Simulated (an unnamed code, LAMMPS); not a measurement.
# Na+ FSI- in dimethoxyethane and ethylene carbonate and a fluorinated ether (TTE) at 310 K (144 atoms): a single point

What does DFT give for Na+ FSI- in dimethoxyethane and ethylene carbonate and a fluorinated ether (TTE) at 310 K (144 atoms) as built?

Method: Kohn-Sham DFT, LDA, PAW (set soft_2), plane waves, in the unnamed code.

### Step 1. The structure

The cell holds 144 atoms: 36 F, 34 C, 22 O, 44 H, 2 N, 4 S and 2 Na. Cell: a = 12.275 Å, b = 12.275 Å, c = 12.275 Å, α = 90.0°, β = 90.0°, γ = 90.0°. 2 dimethoxyethane, 2 ethylene carbonate, 4 a fluorinated ether (TTE), 2 Na+, 2 FSI- placed at random, at 1.52 g/cm³; overlaps pushed apart, then 10 ps at 550 K with Joung-Cheatham ions (J. Phys. Chem. B 112, 9020 (2008)); MMFF94 bonds, angles, torsions, charges and radii (Halgren, J. Comput. Chem. 17, 490 (1996)) in harmonic and 12-6 forms; charges of ions scaled by 0.8. Snapshot after 30 ps at 310 K and fixed volume.

Before any run, some limits are plain. The network of contacts between molecules at the start is that of the classical potential that made the cell, and needn't be the one that DFT or experiment would give. The functional has no dispersion term, which matters for the binding between molecules or layers, where LDA binds through overlap of densities alone. The density was typed from a rule of thumb and may lie off the real one at this temperature. Only the Γ point is sampled, in a cell whose shortest periodic width is 12 Å.

### Step 2. The classical run that made the cell

A classical potential makes the cell.

This step: classical MD, Joung-Cheatham ions (J. Phys. Chem. B 112, 9020 (2008)); MMFF94 bonds, angles, torsions, charges and radii (Halgren, J. Comput. Chem. 17, 490 (1996)) in harmonic and 12-6 forms; charges of ions scaled by 0.8 (LAMMPS 22 Jul 2025 - Update 4).

Input file in.lmp:

```
# Na+ FSI- in dimethoxyethane and ethylene carbonate and a fluorinated ether (TTE)
units real
atom_style full
boundary p p p
bond_style harmonic
angle_style harmonic
dihedral_style opls
improper_style harmonic
special_bonds lj 0 0 0.5 coul 0 0 0.75
read_data data.lmp
neigh_modify delay 0 every 1 check yes one 4000
comm_modify cutoff 12.0
timestep 0.5
thermo_style custom step time temp pe press density
thermo_modify norm yes
# push overlapping molecules apart
pair_style soft 2.6
pair_coeff * * 0.0
variable a equal ramp(1,60)
fix ad all adapt 1 pair soft a * * v_a
velocity all create 550 650780 mom yes dist gaussian
fix lim all nve/limit 0.03
fix lan all langevin 550 550 50 650781 zero yes
thermo 1000
run 3000 post no
unfix ad
pair_style lj/cut/coul/long 9.0
pair_modify mix arithmetic tail yes
pair_coeff 1 1 0.0801 2.5590   # F
pair_coeff 2 2 0.0678 3.3680   # C
pair_coeff 3 3 0.0763 3.0430   # O
pair_coeff 4 4 0.0216 2.5400   # H
pair_coeff 5 5 0.0763 2.9870   # O
pair_coeff 6 6 0.0678 3.4070   # C
# [... 22 lines left out ...]
compute msd all msd com yes
thermo 7500
fix md all nvt temp 310 310 100
run 30000 post no
print "== T310: mean square displacement over the hold $(c_msd[4]:%.2f) A^2"
unfix md
uncompute msd
write_dump all custom T310.dump id type xs ys zs modify sort id
```

The run is started by

```console
$ lmp -in in.lmp -log none -nocite
```

The log of the run:

```text
LAMMPS (22 Jul 2025 - Update 4)
Reading data file ...
  orthogonal box = (0 0 0) to (12.27524 12.27524 12.27524)
  144 atoms
  orthogonal box = (0 0 0) to (12.27524 12.27524 12.27524)
  134 bonds
  236 angles
  224 dihedrals
  2 impropers
   Step          Time           Temp          PotEng         Press         Density
         0   0              550            0.67907888    -1441.0467      1.5180003
      1000   500            592.33432      1.9229735      15812.536      1.5180003
      2000   1000           579.14127      1.9518974      7680.1464      1.5180003
      3000   1500           525.04853      1.9859788      14357.572      1.5180003
3000 steps with 144 atoms
PPPM initialization ...
  G vector (1/distance) = 0.30484789
  grid = 8 8 8
  estimated relative force accuracy = 2.5476074e-05
   Step          Time           Temp          PotEng         Press         Density
      3000   1500           525.04853      3.2390539      5864.2008      1.5180003
      3100   1550           525.04853      0.96262653     5814.542       1.5180003
      3200   1600           525.04853      0.83169947     4357.016       1.5180003
      3300   1650           525.04853      0.74090078     2889.0562      1.5180003
300 steps with 144 atoms
[... 2 lines left out ...]
  Energy initial, next-to-last, final =
      3.23905393560919  0.741865630700483  0.740900775701374
  Force two-norm initial, final = 580.39163 14.913953
  Iterations, force evaluations = 300 597
   Step          Time           Temp          PotEng         Press         Density
         0   0              550            0.74090078     3151.907       1.5180003
      1000   500            573.22042      2.0316438      3777.6549      1.5180003
      2000   1000           510.08443      1.9534403     -982.26202      1.5180003
2000 steps with 144 atoms
   Step          Time           Temp          PotEng         Press         Density
      2000   1000           510.08443      1.9534403     -982.26202      1.5180003
[... 5 lines left out ...]
10000 steps with 144 atoms
   Step          Time           Temp          PotEng         Press         Density
[... 4 lines left out ...]
5000 steps with 144 atoms
   Step          Time           Temp          PotEng         Press         Density
[... 2 lines left out ...]
     30000   29000          308.60449      1.309422      -5523.9003      1.5180003
     37500   36500          299.33713      1.3270239     -2859.7809      1.5180003
     45000   44000          329.6924       1.2862782     -5642.0014      1.5180003
     47000   46000          320.7468       1.2101226      3218.1565      1.5180003
30000 steps with 144 atoms
== T310: mean square displacement over the hold 6.04 A^2
```

The input also reads data.lmp (atoms, bonds and types; not printed here).

### Step 3. Plane-wave single point

The electrons are solved once, with the atoms held.

Input file input.yaml:

```yaml
crystal:
  lattice:
    - [12.27524, 0.0, 0.0]
    - [0.0, 12.27524, 0.0]
    - [0.0, 0.0, 12.27524]
  atoms:
    - { symbol: F, position: [0.56205, 0.96726, 0.15218] }
    - { symbol: C, position: [0.5214, 0.01105, 0.05819] }
    - { symbol: F, position: [0.50673, 0.93092, 0.98595] }
    - { symbol: C, position: [0.59713, 0.09777, 0.01565] }
    - { symbol: F, position: [0.69979, 0.06024, 0.01491] }
    - { symbol: F, position: [0.5994, 0.18158, 0.08386] }
    - { symbol: O, position: [0.57065, 0.14261, 0.9122] }
    - { symbol: C, position: [0.65857, 0.20615, 0.87343] }
    - { symbol: C, position: [0.63069, 0.25349, 0.76152] }
    - { symbol: F, position: [0.72374, 0.30626, 0.72223] }
    - { symbol: F, position: [0.55278, 0.33103, 0.77392] }
    - { symbol: C, position: [0.59881, 0.16513, 0.68393] }
    - { symbol: F, position: [0.5762, 0.21194, 0.58715] }
    - { symbol: F, position: [0.67599, 0.09494, 0.66342] }
    - { symbol: H, position: [0.43895, 0.0378, 0.08471] }
    - { symbol: H, position: [0.67037, 0.2813, 0.92327] }
    - { symbol: H, position: [0.73527, 0.15867, 0.87555] }
    - { symbol: H, position: [0.53307, 0.12112, 0.71549] }
    - { symbol: F, position: [0.69283, 0.80108, 0.30896] }
    - { symbol: C, position: [0.65243, 0.69418, 0.30867] }
    - { symbol: F, position: [0.69863, 0.64267, 0.39687] }
    - { symbol: C, position: [0.67177, 0.63415, 0.20288] }
    - { symbol: F, position: [0.63419, 0.68744, 0.11576] }
    - { symbol: F, position: [0.61436, 0.54466, 0.19933] }
    - { symbol: O, position: [0.78041, 0.60916, 0.18635] }
    - { symbol: C, position: [0.79506, 0.54417, 0.09072] }
    - { symbol: C, position: [0.91489, 0.50052, 0.09184] }
    - { symbol: F, position: [0.93629, 0.45759, 0.19547] }
    - { symbol: F, position: [0.98924, 0.57825, 0.07524] }
    - { symbol: C, position: [0.91858, 0.41467, 0.00079] }
    - { symbol: F, position: [0.01682, 0.36544, 0.9851] }
    - { symbol: F, position: [0.83617, 0.33352, 0.01088] }
    [... 106 atom lines left out ...]
    - { symbol: S, position: [0.36313, 0.30512, 0.1385] }
    - { symbol: O, position: [0.32417, 0.23546, 0.05306] }
    - { symbol: O, position: [0.41115, 0.25262, 0.23473] }
    - { symbol: F, position: [0.25412, 0.34759, 0.18993] }
    - { symbol: Na, position: [0.01642, 0.79217, 0.72539] }
    - { symbol: Na, position: [0.17986, 0.33625, 0.89846] }
kpoints:
  mp_grid: { grid: [1, 1, 1] }
hamiltonian:
  xc: lda
scf:
  occupations: { method: gaussian, width: 0.025 }
output:
  forces: true
  stress: true
  populations: true
  dos:
    method: { smearing: { sigma: 0.15 } }
    de: 0.1
    projected: { site_lists: { C: [C], F: [F], H: [H], "N": ["N"], Na: [Na] } }
  eigenvalues: true
  write_density: true
  write_potential: true
  volumetric_format: npy
```

The run is started by

```console
$ dft run input.yaml --threads 8 --pin off --max-ram 15872MiB --backend cpu --events-out ev --progress --plain --runs-dir out
```

The log of the run:

```text
Engine: dft, x86_64-unknown-linux-gnu
Pseudopotentials: kind: paw
Pseudopotential: F, paw, valence charge 7, recommended cutoff 420 eV (normal), F.paw
Pseudopotential: C, paw, valence charge 4, recommended cutoff 420 eV (normal), C.paw
Pseudopotential: O, paw, valence charge 6, recommended cutoff 420 eV (normal), O.paw
Pseudopotential: H, paw, valence charge 1, recommended cutoff 420 eV (normal), H.paw
Pseudopotential: N, paw, valence charge 5, recommended cutoff 420 eV (normal), N.paw
Pseudopotential: S, paw, valence charge 6, recommended cutoff 420 eV (normal), S.paw
Pseudopotential: Na, paw, valence charge 9, recommended cutoff 420 eV (normal), Na.paw
[... 3 lines on functional and potentials left out ...]
Crystal: 144 atoms, lattice volume = 1849.652 Å³
Basis set: ecut = 420 eV, 36137 PW (Γ)
Bands: 452, of which v1, the nominal top of the filled ones, is band 308 counted from 1 (307 counted from 0)
Symmetry: 1 space group operations
Space group: P1 (ITA 1), of the structure as read, at distance tolerance 1.2e-4 Å
k-points: 1
[... 21 lines on functional and potentials left out ...]
Initial density: superposition of atomic densities (neutral atoms: chi_scale 0, normalization atom), corrected by the library's trained network
Initial wavefunctions: pseudopotential atomic-orbital guess
Functional: x = slater, c = lda
SCF iter   1: F=—  HF=-56860.750115 eV  |F-HF|=—  |Δ(HF+E_count)|=         —  Δρ=1.11e-2  dr2=1.98e0  ethr=1.77e-3  ⟨swp⟩=6.0  Hψ=1916  notcnv=0  defer=119
preconditioner: auto → Resta (q_TF=auto, 2.271 Å⁻¹)  ε∞=2.5  [insulator: Δε(μ)=4.088 eV  Ē_g=17.550 eV  σ=0.025 eV  W_gap=1.00  n_scr=364 (ndim 8)  ℏωp=21.2 eV  f_vac=0.342  D(μ)=0.00/eV (n_scr^D=0)  ε∞_Penn≈2.5]
SCF iter   2: F=—  HF=-56860.134065 eV  |F-HF|=—  |Δ(HF+E_count)|=   6.16e-1  Δρ=4.08e-3  dr2=3.34e-1  ethr=3.21e-4  ⟨swp⟩=2.0  Hψ=733  notcnv=0  defer=138
SCF iter   3: F=—  HF=-56860.034226 eV  |F-HF|=—  |Δ(HF+E_count)|=   9.98e-2  Δρ=1.89e-3  dr2=9.65e-2  ethr=5.42e-5  ⟨swp⟩=3.0  Hψ=567  notcnv=0  defer=138
SCF iter   4: F=—  HF=-56860.000494 eV  |F-HF|=—  |Δ(HF+E_count)|=   3.37e-2  Δρ=7.16e-4  dr2=1.48e-2  ethr=1.57e-5  ⟨swp⟩=2.0  Hψ=769  notcnv=0  defer=140
SCF iter   5: F=—  HF=-56859.997383 eV  |F-HF|=—  |Δ(HF+E_count)|=   3.11e-3  Δρ=4.76e-4  dr2=4.39e-3  ethr=2.40e-6  ⟨swp⟩=2.0  Hψ=584  notcnv=0  defer=140
SCF iter   6: F=—  HF=-56859.996581 eV  |F-HF|=—  |Δ(HF+E_count)|=   8.02e-4  Δρ=1.55e-4  dr2=5.16e-4  ethr=7.13e-7  ⟨swp⟩=2.0  Hψ=580  notcnv=0  defer=140
SCF iter   7: F=—  HF=-56859.996610 eV  |F-HF|=—  |Δ(HF+E_count)|=   2.83e-5  Δρ=6.35e-5  dr2=7.34e-5  ethr=8.37e-8  ⟨swp⟩=2.0  Hψ=580  notcnv=0  defer=140
SCF iter   8: F=—  HF=-56860.000813 eV  |F-HF|=—  |Δ(HF+E_count)|=   4.20e-3  Δρ=2.76e-5  dr2=1.40e-5  ethr=1.19e-8  ⟨swp⟩=2.0  Hψ=720  notcnv=0  defer=140
SCF iter   9: F=—  HF=-56860.000821 eV  |F-HF|=—  |Δ(HF+E_count)|=   7.70e-6  Δρ=1.08e-5  dr2=2.45e-6  ethr=2.27e-9  ⟨swp⟩=2.0  Hψ=579  notcnv=0  defer=140
SCF iter  10: F=—  HF=-56860.000823 eV  |F-HF|=—  |Δ(HF+E_count)|=   1.98e-6  Δρ=4.40e-6  dr2=4.09e-7  ethr=3.98e-10  ⟨swp⟩=2.0  Hψ=580  notcnv=0  defer=140
SCF iter  11: F=-56860.000824 eV  HF=-56860.000824 eV  |F-HF|=1.33e-7  |Δ(HF+E_count)|=   5.07e-7  Δρ=1.57e-6  dr2=5.63e-8  ethr=1.62e-11  ⟨swp⟩=21.0  Hψ=4189  notcnv=0
SCF 1 converged in 11 iterations: F = -56860.000824 eV  dr2 = 5.63e-8
  greatest PAW one-centre occupation: 0.999 electrons in one spin orbital (limit 2), on the Na atom at site 142 (counted from 0), in its partial waves of l = 0
WARN: The output density's exchange-correlation potential varies sharply where the density is thin. Do not read a vacuum level from v_tot or v_xc, or from such a field of the output density. On a cell that repeats whose density bears no net charge and no dipole along the vacuum's axis use v_es (v_loc + v_h of the components); [...]
SCF converged after 11 iterations
Free energy (F): -56860.000824 eV
Harris-Foulkes:  -56860.000824 eV  (|F-HF|=1.33e-7)
Internal energy: -56860.000824 eV  (E = F + TS)
E sigma→0 (E₀):  -56860.000824 eV
Fermi energy:    1.942250 eV
--- Per-component energies (eV) ---
  E_band       = -6409.231853
  E_kinetic    = 15844.193010
  E_local      = -69478.377259  (includes V_loc(G=0)·N_el)
  E_nonlocal   = 5282.579720
  E_hartree    = 27162.827755
  E_xc         = -6927.317296
  E_vxc        = -8727.978575  (∫ρ·V_xc dr)
  E_paw        = -16134.018391  (= ΣΔE_a)
  E_vpaw       = -3655.366936  (= ΣTr[D̂ρ^β])
  E_aug_tail   = 0.069723  (compensation charges beyond the density's cutoff)
  E_ewald      = -12619.358384
  E_core_change = 9.400298  (= ΣΔE_core)
  E_smearing   = -0.000000  (= −TS)
  E_closure    = -0.000000  (closes the sum)
  Σ components = -56860.000824   (vs F -56860.000824, Δ=0.00e0)
--- Forces (eV/Å), atoms counted from 1 ---
  atom   1  F      0.71395787     0.38063433    -0.70887809
  atom   2  C     -1.81372330    -0.91613999     1.06273531
  atom   3  F      0.53588415    -0.02994070    -0.34532950
  atom   4  C      0.39383389     1.73699406    -1.82755591
  atom   5  F      0.27127798    -0.70114730    -0.03857388
  atom   6  F     -0.28561853     0.31652978     0.98720627
  atom   7  O      0.30009344    -1.41989261     1.17059691
  atom   8  C      0.06729815     1.06615712     0.03943946
  atom   9  C      1.48839682     0.39133448     1.08754924
  atom  10  F     -1.04643376    -0.62801211     0.48610178
  atom  11  F      0.47978705    -0.96988617    -0.55302345
  atom  12  C      0.08144665     1.57929610    -1.24831093
  atom  13  F     -0.62161960     0.37659384    -0.45099208
  atom  14  F      2.07494282     0.06493032     0.13188242
[...]
atom 143  Na    -0.14116511     0.16549894     0.15402729
  atom 144  Na     0.14033737    -0.25362695    -0.42646985
  max |Σ_I F_I| component: 2.18e-4 eV/Å
--- Stress (GPa, compression-positive) ---
       -1.093694      -0.074651       0.366301
       -0.074651      -1.644358       0.324162
        0.366301       0.324162      -1.819806
  P = ⅓ Tr σ = -1.5193 GPa (-15.193 kbar)
--- Band table (eV) ---
  k-point 0: bands = ["-49.8344", "-49.7320", "-27.5724", "-27.3878", [... 436 levels ...], "10.1445", "10.1847", "10.1893", "10.2492", "10.2740", "10.3034", "10.3370", "10.3647", "10.3941", "10.4351", "10.4818", "10.5034"]
--- Löwdin populations: 144 sites ---
  site symbol       q [e]
     0      F      7.2424
     1      C      3.5480
     2      F      7.2226
[...]
143     Na      8.2220
  spilling = 0.012102 (of n_electrons = 616.000000)
```

Wall time 36 s (8 threads of AMD EPYC 7R43, shared host); peak memory 2.6 GiB.

The column dr2 measures how far the density is from self-consistency, as an energy; F and HF (Harris–Foulkes) agree once it is small.

The program notes that the exchange-correlation potential is rough where the density is thin.

The run gave:

```
free energy                                      : -56860.0008 eV
free energy per atom                             : -394.8611 eV/atom
SCF cycles                                       : 11
pressure                                         : -1.519 GPa
r.m.s. force component                           : 1.047 eV/Å
longest force                                    : 6.089 eV/Å
Fermi energy                                     : 1.942 eV
gap (highest filled to lowest empty level) : 3.838 eV
spilling of the projection                       : 0.0121
```

Neighbours are counted within 1.34 Å (H-C), 1.62 Å (F-C), 1.98 Å (F-S), 2.83 Å (F-Na), 1.85 Å (C-C), 1.73 Å (C-O), 1.88 Å (O-S), 2.73 Å (O-Na), 1.98 Å (S-N).

Length of the force by element and coordination:

```csv
element,coordination,atoms,mean length of the force (eV/Å),spread,least,most
C,all,34,2.22,0.852,0.870,4.34
C,3,2,2.79,0.168,2.62,2.95
C,4,32,2.18,0.865,0.870,4.34
F,all,36,1.28,0.560,0.392,2.71
F,1,33,1.27,0.578,0.392,2.71
F,2,3,1.49,0.219,1.24,1.77
H,all,44,1.04,0.668,0.125,3.64
N,all,2,1.22,0.269,0.95,1.49
Na,all,2,0.391,0.125,0.267,0.516
Na,4,1,0.516,0,0.516,0.516
Na,6,1,0.267,0,0.267,0.267
O,all,22,1.67,0.872,0.528,3.60
O,1,5,1.47,0.777,0.740,2.50
O,2,15,1.75,0.94,0.528,3.60
O,3,2,1.56,0.235,1.32,1.79
S,all,4,3.56,1.67,2.05,6.09
```

Löwdin charges by element and coordination (they lack the spilled electrons, 0.052 e an atom on average):

```
element  coordination  atoms  mean charge (e)  spread   least    most
      C           all     34            0.235   0.372  -0.278   0.749
      C             3      2            0.684  0.0043   0.680   0.689
      C             4     32            0.207   0.366  -0.278   0.749
      F           all     36           -0.249  0.0511  -0.400  -0.205
      F             1     33           -0.251  0.0531  -0.400  -0.205
      F             2      3           -0.233  0.0089  -0.239  -0.220
      H           all     44            0.210  0.0224   0.153   0.250
      N           all      2           -0.829  0.0042  -0.833  -0.824
     Na           all      2            0.770  0.0075   0.763   0.778
     Na             4      1            0.778       0   0.778   0.778
     Na             6      1            0.763       0   0.763   0.763
      O           all     22           -0.466   0.204  -0.757  -0.209
      O             1      5           -0.720  0.0097  -0.734  -0.707
      O             2     15           -0.396   0.182  -0.757  -0.209
      O             3      2           -0.360  0.0033  -0.363  -0.356
      S           all      4             2.39  0.0144    2.37    2.41
```

Density of states as counts of states in windows of 1 eV (from the Fermi level), total and the larger projections:

```
from (eV)  to (eV)  total   F p   C p  H s  C s
      -18      -17    2.2   0.2   0.5  0.1  0.9
      -17      -16    9.6   1.1   1.8  0.6  3.9
      -16      -15   11.8   1.1   1.8  1.3  4.9
      -15      -14   13.1   2.2   1.8  1.0  2.9
      -14      -13   13.5   3.3   1.7  1.4  3.1
      -13      -12   17.2   6.2   2.6  1.3  2.3
      -12      -11   40.4  17.8  11.4  2.0  1.6
      -11      -10   39.2  19.6   9.9  2.2  0.9
      -10       -9   33.9  10.3   8.2  2.2  0.6
       -9       -8   41.6  16.8   9.0  3.4  0.6
       -8       -7   64.0  37.3   8.9  3.4  0.5
       -7       -6   77.8  54.1   7.3  3.3  0.7
       -6       -5   44.7  12.9   9.4  4.7  0.5
       -5       -4   40.9   8.4   5.8  3.4  0.2
       -4       -3   22.5   0.9   2.1  2.3  0.0
       -3       -2    5.8   0.0   0.5  0.7  0.0
       -2       -1    1.6   0.0   0.2  0.3  0.0
       -1        1    0.0   0.0   0.0  0.0  0.0
        1        2    3.5   0.1   1.4  0.2  0.1
        2        3   21.1   2.3   6.9  2.1  0.9
        3        4   35.1   3.3  10.2  4.6  1.9
        4        5   35.7   2.0   7.3  4.9  1.9
```

Between -26 and -18 eV lie 58 more states.

The stored curve holds about 538 of the 616 electrons; the rest, give or take the few that broadening carries across the Fermi level, lie in deeper levels below its range.

Not all projections were asked for or kept, so they needn't add up to the total.

The levels nearest the highest filled one (over half full), pooled over k-points and spins:

```
level less the highest filled one (eV)  occupation
                                 -1.35           2
                                 -1.25           2
                                 -1.00           2
                                -0.252           2
                                -0.205           2
                                     0           2
                                  3.84           0
                                  3.89           0
                                  4.02           0
                                  4.21           0
                                  4.35           0
                                  4.38           0
```

[end of part 1 of 2]

[Logs are printed without paths, hosts, clocks, repeated set-up lines and the standing remarks that a program may print on its own settings, such as how far it seeks lower states.]

[Hosts, paths, dates, database ids (printed as entryN), source tags and the programs' standing remarks are cut or masked in the printed files.]

[The MMFF94 radii named for the starting cell were scaled by 0.96; in molecules described by MMFF94, hydrogen bound to N, O or S took a small fixed 12-6 site in their place.]
